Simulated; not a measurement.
# Bilayer T-TaSe2: surface electronic structure, part 2 of 3

How far below the vacuum do the levels of bilayer T-TaSe2 lie, and where along the normal do they sit? The plain 1×1 cell leaves out the charge-density wave that the real sheet forms.

DFT, PBEsol, plane-wave PAW, default files, scalar-relativistic (the session's first sound run).

So far, work function, upper face (eV): step 3 (relaxation) 4.71.

### Step 4. Bands by layer (continued)

Maxima picked by a test of local sharpness, so broad peaks and shoulders can be missing; peaks within 0.45 eV of a curve's cut are left out. Valence peaks, by row, the first 40 of 62 rows:

```
photon energy (eV)  binding energy (eV)  height (% of the maximum within 13 eV)  main shell  its share (%)
              21.2                  5.7                                    36.8       Se 4p          53.27
              21.2                 5.15                                   58.38       Se 4p           59.9
              21.2                 4.85                                   57.95       Se 4p          60.55
              21.2                  4.3                                   68.03       Ta 5d          51.15
              21.2                  3.7                                   83.12       Ta 5d           53.1
              21.2                    3                                     100       Ta 5d          57.98
              21.2                  2.4                                   60.29       Se 4p          66.54
              21.2                 2.05                                   47.95       Se 4p           62.4
              21.2                  1.5                                   35.97       Se 4p          66.93
              21.2                  1.2                                   31.95       Ta 5d           59.7
              21.2                 0.15                                   44.43       Ta 5d          84.02
               150                 14.3                                    15.8       Se 4s          92.38
               150                 13.2                                   112.7       Se 4s          95.27
               150                 5.65                                   24.44       Se 4p          75.11
               150                 5.15                                   41.41       Se 4p           79.9
               150                 4.85                                   39.59       Se 4p          85.66
               150                  4.3                                   40.22       Se 4p          79.72
               150                  3.7                                   48.99       Se 4p          77.14
               150                 3.25                                   50.11       Se 4p          76.44
               150                    3                                   51.94       Se 4p          76.83
               150                  2.4                                   44.46       Se 4p          87.17
               150                 2.05                                   33.26       Se 4p          85.75
               150                  1.5                                    25.5       Se 4p          90.91
               150                 0.35                                   13.35       Se 4p          57.17
               150                 0.15                                   13.16       Se 4p          51.37
               600                 14.3                                   15.72       Se 4s          89.22
               600                 13.2                                   116.6       Se 4s          86.66
               600                 5.65                                   39.64       Se 4p          65.71
               600                 5.15                                   64.91       Se 4p          71.54
               600                 4.85                                   61.88       Se 4p          74.83
               600                  4.3                                   66.97       Se 4p          65.23
               600                  3.7                                    81.4       Se 4p          62.89
               600                    3                                   92.88       Se 4p          59.77
               600                  2.4                                   67.32       Se 4p          78.64
               600                 2.05                                   52.18       Se 4p          75.98
               600                  1.5                                    39.3       Se 4p          80.93
               600                  0.3                                    31.1       Ta 5d           65.8
               600                 0.15                                   32.03       Ta 5d           69.6
              1487                 14.3                                    15.6       Se 4s          88.45
              1487                 13.2                                   117.6       Se 4s          84.12
```

From the Fermi level. Planar mean, electrostatic potential against z:

```
z (Å)  planar mean, electrostatic potential (eV)
  0.0                                       4.77
  0.5                                       4.77
  1.0                                       4.77
  1.5                                       4.77
  2.0                                       4.77
  2.5                                       4.77
  3.0                                       4.77
  3.5                                       4.77
  4.0                                       4.77
  4.5                                       4.76
  5.0                                       4.75
  5.5                                       4.68
  6.0                                       4.39
  6.5                                       2.97
  7.0                                      -2.07
  7.5                                      -4.17
  8.0                                      -5.15
  8.5                                      -6.71
  9.0                                      -13.6
  9.5                                      -14.0
 10.0                                      -7.06
 10.5                                      -5.32
 11.0                                      -4.30
 11.5                                      -2.41
 12.0                                       2.51
 12.5                                       2.94
 13.0                                      -1.43
 13.5                                      -4.09
 14.0                                      -5.06
 14.5                                      -6.46
 15.0                                      -12.5
 15.5                                      -14.7
 16.0                                      -7.59
 16.5                                      -5.41
 17.0                                      -4.36
 17.5                                      -2.88
 18.0                                       2.23
 18.5                                       4.23
 19.0                                       4.65
 19.5                                       4.74
 20.0                                       4.76
 20.5                                       4.77
 21.0                                       4.77
 21.5                                       4.77
 22.0                                       4.77
 22.5                                       4.77
 23.0                                       4.77
 23.5                                       4.77
 24.0                                       4.77
```

Shapes are the site's partial DOS without matrix elements, which overweights lines from ligand s bands. Table of intensity by emission energy less the core level's binding energy, zero at the Fermi level; read off at these points; values in % of the unpolarised maximum:

```
emission energy less the core level's binding energy (eV)  Se K-beta valence  Se K-beta valence, E along x  Se K-beta valence, E along y  Se K-beta valence, E along z  Se L3-N1  Ta L-beta5
                                                    -16.0               2.04                          2.00                          2.00                          2.11      6.47        10.2
                                                    -15.0               2.77                          2.71                          2.71                          2.88      19.7        13.6
                                                    -14.0               3.83                          3.75                          3.75                          3.97      61.7        17.6
                                                    -13.0               4.46                          4.33                          4.33                          4.71      95.9        20.0
                                                    -12.0               4.58                          4.47                          4.47                          4.80      30.1        20.0
                                                    -11.0               5.32                          5.24                          5.24                          5.46      8.48        19.9
                                                    -10.0               7.02                          6.96                          6.96                          7.13      3.97        21.7
                                                     -9.0               10.2                          10.2                          10.2                          10.3      2.41        26.4
                                                     -8.0               16.8                          16.8                          16.8                          16.7      1.82        34.9
                                                     -7.0               31.2                          31.4                          31.4                          30.7      2.06        48.3
                                                     -6.0               56.2                          56.4                          56.4                          55.8      3.84        65.7
                                                     -5.0               81.2                          80.6                          80.6                          82.5      5.03        83.7
                                                     -4.0               95.8                          92.9                          92.9                           102      5.18        96.9
                                                     -3.3              100.0                          96.5                          96.5                           107      5.45       100.0
                                                     -3.0               99.1                          95.5                          95.5                           106      5.19        99.5
                                                     -2.0               82.1                          79.5                          79.5                          87.3      3.30        91.4
                                                     -1.0               54.1                          53.6                          53.6                          54.9      1.62        78.2
                                                      0.0               31.1                          30.9                          30.9                          31.3     0.888        62.2
                                                      1.0               17.1                          16.8                          16.8                          17.4     0.465        45.5
```

Sums over each group's atoms; left-over states aren't shared out by site. Site centres, by row:

```
       group  element  shell  occupied states  centre of occupied part (eV)  centre up to the window's top (eV)
     layer 1       Se     4s            1.812                         -12.4                              -12.12
     layer 1       Se     4p             4.28                        -3.504                              -2.655
     layer 2       Ta     6s           0.6179                        -8.885                              -6.994
     layer 2       Ta     5d            3.937                        -3.914                             -0.9088
     layer 3       Se     4s             1.81                        -12.47                              -12.21
     layer 3       Se     4p             4.28                        -3.699                              -2.885
other layers       Se     4s            3.621                        -12.43                              -12.16
other layers       Se     4p             8.56                        -3.601                              -2.769
other layers       Ta     6s           0.6179                        -8.885                              -6.994
other layers       Ta     5d            3.937                        -3.914                             -0.9088
```

Recipe: projected DOS times atomic cross section and asymmetry factor (linear light, 54.7° from the polarisation), occupied states only, Fermi edge at 20 K, a Lorentzian width of 0.05 eV growing by 0 eV per eV of binding energy, and a resolution of 0.15 eV. Each atom is damped by exp[−depth/(λ cos θ)], θ = 30° from the normal, λ from the universal curve. The files freeze Ta 4f, so the spectra stop above those lines. Curves are cut 10 eV under the photon energy, above any shell that the free atom's threshold puts out of reach, or at the lower edge of the window: 11.2 eV at 21.2 eV, 16.7 eV at 150 eV, 16.7 eV at 600 eV, 16.7 eV at 1486.7 eV and 16.7 eV at 8047.8 eV. A star in tables and legends marks shells that hold the states left over by the projection (1.0 % of the filled ones), a stand-in for orbitals that the files don't project on. Matrix elements of the solid and inelastic losses aren't modelled, nor non-dipole terms, which matter above 3 keV.

Share of each shell in the spectrum's area (%), by photon energy:

```
shell  21.2 eV  150 eV  600 eV  1486.7 eV  8047.8 eV
Se 4s      0.0    39.6    26.0       26.4       47.3
Se 4p     48.4    49.8    48.2       39.9       25.2
Ta 6s      0.0     0.9     0.8        0.9        2.7
Ta 5d     51.4     9.5    24.9       32.5       24.4
```

Regions along c: top from 14.5 to 21.0 Å, middle from 10.1 to 14.5 Å.

States with weight above 0.08 nearest the zero at K of the zone, within the window kept, -6.7 to 3.8 eV (levels that the program groups as degenerate share a row):

```
E (eV)  weight, total  weight, top  weight, middle
 -4.80           1.00         0.15            0.70
 -3.90           2.00         0.59            0.81
 -3.34           1.00         0.49            0.02
 -3.32           1.00         0.49            0.03
 -2.90           2.00         0.45            1.09
  1.14           1.00         0.35            0.30
  1.46           2.00         0.86            0.28
  1.56           2.00         0.87            0.25
  1.76           1.00         0.40            0.20
  3.69           1.00         0.36            0.28
```

States with weight above 0.08 nearest the zero at Γ of the zone, within the window kept, -6.7 to 3.8 eV (levels that the program groups as degenerate share a row):

```
E (eV)  weight, total  weight, top  weight, middle
 -3.12           1.00         0.32            0.36
 -3.07           2.00         0.74            0.52
 -3.03           2.00         0.76            0.47
 -1.68           1.00         0.35            0.29
 -0.06           2.00         0.51            0.97
 -0.02           1.00         0.38            0.24
  0.11           2.00         0.59            0.82
  0.25           2.00         0.89            0.23
  0.27           2.00         0.82            0.36
  0.59           1.00         0.28            0.44
```

States with weight above 0.08 nearest the zero at M of the zone, within the window kept, -6.7 to 3.8 eV (levels that the program groups as degenerate share a row):

```
E (eV)  weight, total  weight, top  weight, middle
 -2.68           1.00         0.28            0.44
 -2.54           1.00         0.35            0.30
 -1.56           1.00         0.30            0.39
 -1.30           1.00         0.39            0.21
 -1.28           1.00         0.28            0.44
 -1.00           1.00         0.36            0.28
  2.40           1.00         0.48            0.03
  2.40           1.00         0.48            0.03
  2.86           1.00         0.42            0.16
  2.97           1.00         0.46            0.09
```

The largest force component on a free atom is 0.145 eV/Å. The relaxation held a dispersion term that this run leaves out, so the two needn't agree; the term doesn't enter the levels. The work function differs by 0.06 eV from that of the relaxation's coarser mesh, a measure of the mesh error. At the Fermi level the DOS is 3.40 states/eV a cell, and on the broadened curves Ta 5d holds 66 % of the total there.

### Step 5. With spin–orbit coupling

This step: DFT, PBEsol, plane-wave PAW, default files, with spin-orbit coupling.

Spin–orbit coupling splits and shifts levels of heavy atoms, so the bands are solved again with spinors.

Input file input.yaml:

```yaml
crystal:
  lattice:
    - [3.4370000001, 0.0, 0.0]
    - [-1.7185000001, 2.9765293129, 0.0]
    - [0.0, 0.0, 24.605]
  atoms:
    - { symbol: Se, position: [0.0, 0.0, 0.6907966309] }
    - { symbol: Ta, position: [0.3333333333, 0.6666666667, 0.623430023] }
    - { symbol: Se, position: [0.6666666667, 0.3333333333, 0.5564062741] }
    - { symbol: Se, position: [0.3333333333, 0.6666666667, 0.4435937259] }
    - { symbol: Ta, position: [0.6666666667, 0.3333333333, 0.376569977] }
    - { symbol: Se, position: [0.0, 0.0, 0.3092033691] }
kpoints:
  mp_grid: { grid: [12, 12, 1] }
  band_path:
    path:
      - [0.3333333333333, 0.3333333333333, 0.0]
      - [0.0, 0.0, 0.0]
      - [0.5, 0.0, 0.0]
      - [0.3333333333333, 0.3333333333333, 0.0]
    npoints: 20
scf:
  occupations: { method: fermi_dirac, width: 0.02 }
  n_extra_bands: 18
hamiltonian:
  xc: pbesol
  pseudopotentials: { kind: paw_fr }
output:
  forces: true
  write_potential: true
  volumetric_format: []
  fatbands: true
magnetization:
  noncollinear: true
  spin_orbit: true
```

The run is started by

```
> dft run input.yaml --threads 2 --pin off --max-ram 6144MiB --backend cpu --events-out ev --progress --plain --runs-dir out
```

Wall time 5.6 min (2 threads of Arm Neoverse V2, shared host); peak memory 2 GiB; 11 min of CPU time.

This step gave:

| Item | Value |
| --- | --- |
| free energy | -41359.4403 eV |
| energy at zero smearing | -41359.4382 eV |
| smearing term TS | 0.004244 eV |
| Fermi energy | 3.829 eV |
| work function, upper face | 4.752 eV |
| work function, lower face | 4.752 eV |

The electronic bands at the labelled points (eV, zero at the Fermi level; # counts the bands kept):

```
  point    #17    #18    #19    #20    #21    #22    #23    #24
      K  -2.94  -2.94  -2.89  -2.89   1.10   1.10   1.35   1.35
halfway  -1.89  -1.89  -1.67  -1.67   0.19   0.19   0.31   0.31
      Γ  -0.07  -0.07   0.11   0.11   0.17   0.17   0.27   0.27
halfway  -1.48  -1.48  -1.32  -1.32  -0.65  -0.65  -0.39  -0.39
      M  -1.53  -1.53  -1.31  -1.31  -1.26  -1.26  -0.99  -0.99
halfway  -2.86  -2.86  -2.42  -2.42  -0.06  -0.06   0.28   0.28
      K  -2.94  -2.94  -2.89  -2.89   1.10   1.10   1.35   1.35
```

The two runs compared:

```
                      quantity  this run  base run  difference
work function, upper face (eV)    4.7521    4.7671     -0.0150
work function, lower face (eV)    4.7521    4.7671     -0.0150
```

Of the bands kept, 6 cross the Fermi level on this path (spinor bands, one electron each).

[end of part 2 of 3]

[Logs are printed without paths, hosts, clocks, repeated set-up lines and the standing remarks that a program may print on its own settings, such as how far it seeks lower states.]

[Hosts, paths, dates, database ids (printed as entryN), source tags and the programs' standing remarks are cut or masked in the printed files.]

[Maps of the electrostatic potential energy from the program leave out the sawtooth potential of an applied field or a dipole correction, so their vacuum need not be flat; work functions include it.]
